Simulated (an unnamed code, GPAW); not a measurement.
# Energy-loss spectra of NaTaS2 (model structure) at finite momentum

What would EELS show for NaTaS2 (model structure) at finite q? The cell was made here by substitution or stacking, whether or not such a phase is known. It was built so: All Li replaced by Na and V replaced by Ta in the P-3m1 structure of LiVS2. The cell is first relaxed with the unnamed code.

Calculated with GPAW 26.7.0; DFT, LDA, plane-wave PAW (GPAW data sets), scalar-relativistic, RPA, finite momentum transfer.

### 1. Starting point

It takes space group P-3m1 (No. 164, trigonal). The conventional cell has a = 3.721 Å, b = 3.721 Å, c = 6.757 Å, α = 90.00°, β = 90.00°, γ = 120.00°. Nearest to Ta lie 6 S at 2.67 Å. Nearest to S lie 3 Ta at 2.67 Å and 3 Na at 2.80 Å. Nearest to Na lie 6 S at 2.80 Å. All Li replaced by Na and V replaced by Ta in the P-3m1 structure of LiVS2. Farther neighbours and most contacts between anions are not listed.

### 2. Relaxation

The structure was built or cut out here, so it is relaxed before any spectrum is computed.

This step: DFT, LDA, plane-wave PAW, default files, scalar-relativistic, relaxation (unnamed code).

input.yaml reads:

```yaml
crystal:
  lattice:
    - [3.72108381, 0.0, 0.0]
    - [-1.8605419, 3.22255311, 0.0]
    - [0.0, 0.0, 6.75691049]
  atoms:
    - { symbol: Ta, position: [0.0, 0.0, 0.0] }
    - { symbol: S, position: [0.66666667, 0.33333333, 0.765] }
    - { symbol: S, position: [0.33333333, 0.66666667, 0.235] }
    - { symbol: Na, position: [0.0, 0.0, 0.5] }
kpoints:
  mp_grid: { grid: [7, 7, 4] }
scf:
  occupations: { method: fermi_dirac, width: 0.05 }
hamiltonian:
  xc: lda
output:
  forces: true
  stress: true
  write_density: true
  write_potential: true
  elf: true
  volumetric_format: npy
relax:
  f_tol: 0.02
  max_steps: 50
  cell: {}
```

Launch:

```bash
dft run input.yaml --threads 1 --pin off --max-ram 4096MiB --backend cpu --events-out ev --progress --plain --runs-dir out
```

Numbers of over 12 decimals in the logs are rounded to 6 here.

The program printed:

```text
Engine: dft, aarch64-unknown-linux-gnu
Pseudopotentials: kind: paw
Pseudopotential: Ta, paw, valence charge 13, recommended cutoff 420 eV (normal), Ta.paw
Pseudopotential: S, paw, valence charge 6, recommended cutoff 420 eV (normal), S.paw
Pseudopotential: Na, paw, valence charge 9, recommended cutoff 420 eV (normal), Na.paw
Functional definition: SPW92
  exchange = slater_x
  correlation = pw_c
[...]
F+E_penalty+E_count = -12892.87900700 eV   max|allowed force component| = 3.146e-3 eV/Å   (the final SCF, on the basis selected at the relaxed cell)
  cell:  # Å, volume = 68.3091 Å³
    - [3.346108, -2.595851289246062e-9, 0]
    - [-1.673054, 2.897814, 0]
    - [0, 0, 7.044793]
  atoms:
    - { symbol: Ta, position: [0, 0, 0.0] }
    - { symbol: S, position: [0.666667, 0.333333, 0.780433] }
    - { symbol: S, position: [0.333333, 0.666667, 0.219567] }
    - { symbol: Na, position: [0, 0, 0.5] }
[key lines of the parts left out:]
SCF converged after 6 iterations
Free energy (F): -12892.879007 eV
Fermi energy:    11.196813 eV
P = ⅓ Tr σ = -0.0387 GPa (-0.387 kbar)
```

Elapsed: 18 s, on 1 thread of Arm Neoverse V2, shared host; peak memory 0.36 GiB.

The steps of the relaxation:

```csv
step,energy less that of the first step (eV),largest force component (eV/Å),pressure (GPa),volume (Å³)
1,0.0000,1.9860,-15.78,81.02
2,-0.8829,0.6793,-1.41,71.70
3,-1.1260,0.0565,0.97,67.61
4,-1.1340,0.0780,0.16,67.92
5,-1.1350,0.0230,0.09,68.28
6,-1.1350,0.0032,-0.04,68.31
7*,-1.1342,0.0031,-0.04,68.31
```

Relaxation steps marked * repeat the geometry before them on a plane-wave basis chosen anew for their cell, so energy and pressure can jump there.

Forces are held to the 12 operations that the run works with; a distortion that breaks them can't arise in this run.

```csv
"conventional cell, symmetrised",before,after,change
a (Å),3.721,3.346,-10.1 %
b (Å),3.721,3.346,-10.1 %
c (Å),6.757,7.045,+4.3 %
volume (Å³/atom),20.26,17.08,-15.7 %
```

The atoms that moved most (Å, as changes of fractional coordinates times the final cell):

```csv
atom,dx,dy,dz,length
S2,0.000,0.000,0.109,0.109
S3,0.000,0.000,-0.109,0.109
```

The relaxed structure:

```xyz
4
Lattice="3.3461 0.0000 0.0000 -1.6731 2.8978 0.0000 0.0000 0.0000 7.0448" Properties=species:S:1:pos:R:3 pbc="T T T"
Ta    0.0000    0.0000    0.0000
S     1.6731    0.9659    5.4980
S     0.0000    1.9319    1.5468
Na    0.0000    0.0000    3.5224
```

The relaxation ends with a largest force component of 0.0031 eV/Å and a pressure of -0.04 GPa.

### 3. Ground state

First the ground state: is it a metal or has it a gap?

This step: DFT, LDA, plane-wave PAW (GPAW data sets), scalar-relativistic, ground state (GPAW 26.7.0).

gs.py reads:

```python
from ase import Atoms
from ase.dft.bandgap import bandgap
from gpaw import GPAW, PW, FermiDirac

atoms = Atoms(['Ta', 'S', 'S', 'Na'],
              cell=[[3.34610753, 0.00000000, 0.00000000],
                    [-1.67305376, 2.89781412, 0.00000000],
                    [0.00000000, 0.00000000, 7.04479322]],
              scaled_positions=[[1.00000000, 0.00000000, 0.00000000],
                                [0.66666667, 0.33333333, 0.78043282],
                                [0.33333333, 0.66666667, 0.21956718],
                                [0.00000000, 0.00000000, 0.50000000]],
              pbc=[True, True, True])
atoms.calc = GPAW(mode=PW(450), xc='LDA', kpts={'size': (8, 8, 3), 'gamma': True},
                  occupations=FermiDirac(0.05), maxiter=150, txt='gs.txt')
print('energy (eV)', atoms.get_potential_energy())
print('Fermi level (eV)', atoms.calc.get_fermi_level())
print('valence electrons', atoms.calc.get_number_of_electrons())
print('gap (eV)', bandgap(atoms.calc, output=None)[0])
print('direct gap (eV)', bandgap(atoms.calc, direct=True, output=None)[0])
atoms.calc.write('gs.gpw')
```

Launch:

```bash
OMP_NUM_THREADS=1 python gs.py
```

The program printed:

```text
__  _  _
 | _ |_)|_||  |
 |__||  | ||/\| - 26.7.0

Versions:
  Python: 3.12.14
  ASE:    3.29.0
  Numpy:  2.5.5
  Scipy:  1.18.1
  Libxc:  7.0.0

Input parameters:
  mode=PW(ecut=450.000000),
  kpts=MonkhorstPack(size=(8, 8, 3), gamma=True),
  maxiter=150,
  occupations=Occupations(name='fermi-dirac', width=0.05, fixmagmom=False),
  xc=XC(name='LDA')

Diagonalizing LCAO Hamiltonian
Converting LCAO to pw mode

[...]
| band index |      eig [eV] | occ [0-2] |
|          0 |       -60.432 |     2.000 |
|        ... |               |           |
|         10 |         3.949 |     2.000 |
|         11 |         3.949 |     2.000 |
[...]
|         22 |        14.979 |     0.000 |
|         23 |        17.772 |     0.000 |

No gap
No difference between direct/indirect transitions

--- standard output ---
energy (eV) -26.318020
Fermi level (eV) 8.175808
valence electrons 32.0
gap (eV) 0.0
direct gap (eV) 0.0
[key lines of the parts left out:]
Converged in 9 steps
Free energy:     -26.325203
dipole moment: (-7.585257, -13.138050, -25.303791)  # |e|*Ang
```

This step gave:

| Item | Value |
| --- | --- |
| energy | -26.32 eV |
| Fermi energy | 8.176 eV |
| electrons | 32 |

There are states at the Fermi level within the smearing, so the occupations stay smeared.

### 4. Bands for the response

The response needs many more empty bands than the density does.

This step: DFT, LDA, plane-wave PAW (GPAW data sets), scalar-relativistic, bands at fixed density (GPAW 26.7.0).

nscf.py reads:

```python
from ase.dft.bandgap import bandgap
from gpaw import GPAW, FermiDirac

calc = GPAW('gs.gpw').fixed_density(kpts={'size': (12, 12, 6), 'gamma': True}, nbands=56, convergence={'bands': 50},
                                    occupations=FermiDirac(0.05), txt='nscf.txt')
print('gap (eV)', bandgap(calc, output=None)[0])
print('direct gap (eV)', bandgap(calc, direct=True, output=None)[0])
print('top band over the Fermi level (eV)', min(calc.get_eigenvalues(kpt=k)[49] for k in range(len(calc.get_ibz_k_points()))) - calc.get_fermi_level())
calc.write('full.gpw', mode='all')
```

Launch:

```bash
OMP_NUM_THREADS=1 python nscf.py
```

The program printed:

```text
Diagonalizing LCAO Hamiltonian
Converting LCAO to pw mode
convergence criteria:
- Maximum integral of absolute [eigenst]ate change: 4e-08 eV^2 / valence electron
maximum number of iterations: 150

SCF iterations
|iter     |      energy | eigst |  dens |
|iter:   1||             | +3.33 |       |
|iter:   2||             | +2.14 |       |
|iter:   3||             | +1.05 |       |
[...]
|iter:  10||             | -6.06 |       |
|iter:  11||             | -6.87 |       |
|iter:  12||             | -7.43c|       |
SCF steps: 12
  __  _  _
 | _ |_)|_||  |
 |__||  | ||/\| - 26.7.0

Versions:
  Python: 3.12.14
  ASE:    3.29.0
  Numpy:  2.5.5
  Scipy:  1.18.1
  Libxc:  7.0.0

Input parameters:
  mode=PW(ecut=450.000000),
  convergence={'bands': 50},
  gpts=array([18, 18, 35]),
  kpts=MonkhorstPack(size=(12, 12, 6), gamma=True),
  maxiter=150,
  nbands=56,
  occupations=Occupations(name='fermi-dirac', width=0.05, fixmagmom=False),
  parallel={},
  xc=XC(name='LDA')

--- standard output ---
gap (eV) 0.0
direct gap (eV) 0.0
top band over the Fermi level (eV) 25.705926
```

### 5. Loss at finite momentum

The inverse dielectric function at finite momentum is what electrons and inelastic X-rays measure.

This step: DFT, LDA, plane-wave PAW (GPAW data sets), scalar-relativistic, RPA, finite momentum transfer (GPAW 26.7.0).

eels.py reads:

```python
import numpy as np
from gpaw.response.df import DielectricFunction

df = DielectricFunction('full.gpw', frequencies={'type': 'nonlinear', 'domega0': 0.03, 'omega2': 8},
                        ecut=30,
                        eta=0.15,
                        nbands=50,
                        txt='df.txt')
for i, q_c in enumerate([[0.0000000000, 0.0833333333, 0.0000000000], [0.0000000000, 0.2500000000, 0.0000000000], [0.0000000000, 0.5000000000, 0.0000000000]]):
    df.get_eels_spectrum(xc='RPA', q_c=np.array(q_c), filename=f'eels_{i}.csv')
```

Launch:

```bash
OMP_NUM_THREADS=1 python eels.py
```

The program printed:

```text
Using integrator: PointIntegrator
NonLinearFrequencyDescriptor(from 0.000 to 98.221 eV, 539 points)
Nonperiodic BCs:  [False False False]
Using integrator: PointIntegrator
NonLinearFrequencyDescriptor(from 0.000 to 98.221 eV, 539 points)
Nonperiodic BCs:  [False False False]
Using integrator: PointIntegrator

Calculating chi0 body with:
    Ground state adapter containing:
    Number of spins: 1
    Number of kpoints: 864
    Number of irreducible kpoints: 436
    Number of completely occupied states: 15
    Number of partially occupied states: 18

    Linear response parametrization:
    q_c: [0.0, 0.0833333333, 0.0]
    Number of frequency points: 539
    Planewave cutoff: 30.0
    Number of bands: 50
    Number of planewaves: 31
    Broadening (eta): 0.15

Integrating chi0 body.

Symmetries of q_c:
    Direct symmetries (Uq -> q): 1
    Indirect symmetries (TUq -> q): 0
In total 1 allowed symmetries.

  ( 1  0  0)
  ( 0  1  0)
  ( 0  0  1)

864 groups of equivalent kpoints. 0.0% reduction.

Integral kind: spectral function
```

Numbers from this step:

```
centre of weight of the strongest loss peak in the window : 20.96 eV
```

The momentum lies along (0.00, 1.00, 0.00); shown as far as the bands summed reach, 26 eV; sum at mesh points, not converged in k. Table of loss function −Im 1/ε(q,E) by energy loss; read off at these points:

```csv
energy loss (eV),q = 0.18 Å⁻¹,q = 0.54 Å⁻¹,q = 1.08 Å⁻¹
0.0,0,0,0
1.0,0.0145,0.0231,0.0146
2.0,0.106,0.0396,0.0264
3.0,0.255,0.128,0.0380
4.0,0.116,0.176,0.0550
5.0,0.0946,0.118,0.0937
6.0,0.103,0.0993,0.148
7.0,0.137,0.139,0.150
8.0,0.189,0.156,0.167
9.0,0.216,0.205,0.196
10.0,0.263,0.257,0.248
11.0,0.349,0.336,0.261
12.0,0.429,0.399,0.287
13.0,0.509,0.428,0.306
14.0,0.647,0.490,0.354
15.0,0.679,0.562,0.394
16.0,0.762,0.643,0.424
17.0,0.987,0.837,0.484
18.0,1.37,1.11,0.589
19.0,1.84,1.32,0.665
20.0,2.32,1.76,0.813
20.6,2.40,1.82,0.902
21.0,2.31,1.87,0.986
21.8,2.24,1.96,1.13
22.0,2.19,1.95,1.19
23.0,1.76,1.85,1.35
24.0,1.41,1.55,1.49
24.5,1.22,1.42,1.58
25.0,1.04,1.34,1.45
```

The loss function −Im 1/ε(q,E) (q = 0.18 Å⁻¹) has its highest peak at 20.6 eV.

### 6. Summary of results

* centre of weight of the strongest loss peak in the window (loss at finite momentum, q = 0.18 per Å): 21.0 eV

What this shows: At q = 0.18 Å⁻¹ the loss function has distinct maxima near 2.9 eV and 20.6 eV. Heights and fine structure depend on the k-mesh and the broadening typed. Spin-orbit coupling is left out although heavy atoms are present. The window ends at 26 eV, and stronger loss can lie above it. 

[Machine, clock and banner lines and Python warnings are left out of the logs.]

[Logs are printed without paths, hosts, clocks, repeated set-up lines and the standing remarks that a program may print on its own settings, such as how far it seeks lower states.]

[Hosts, paths, dates, database ids (printed as entryN), source tags and the programs' standing remarks are cut or masked in the printed files.]
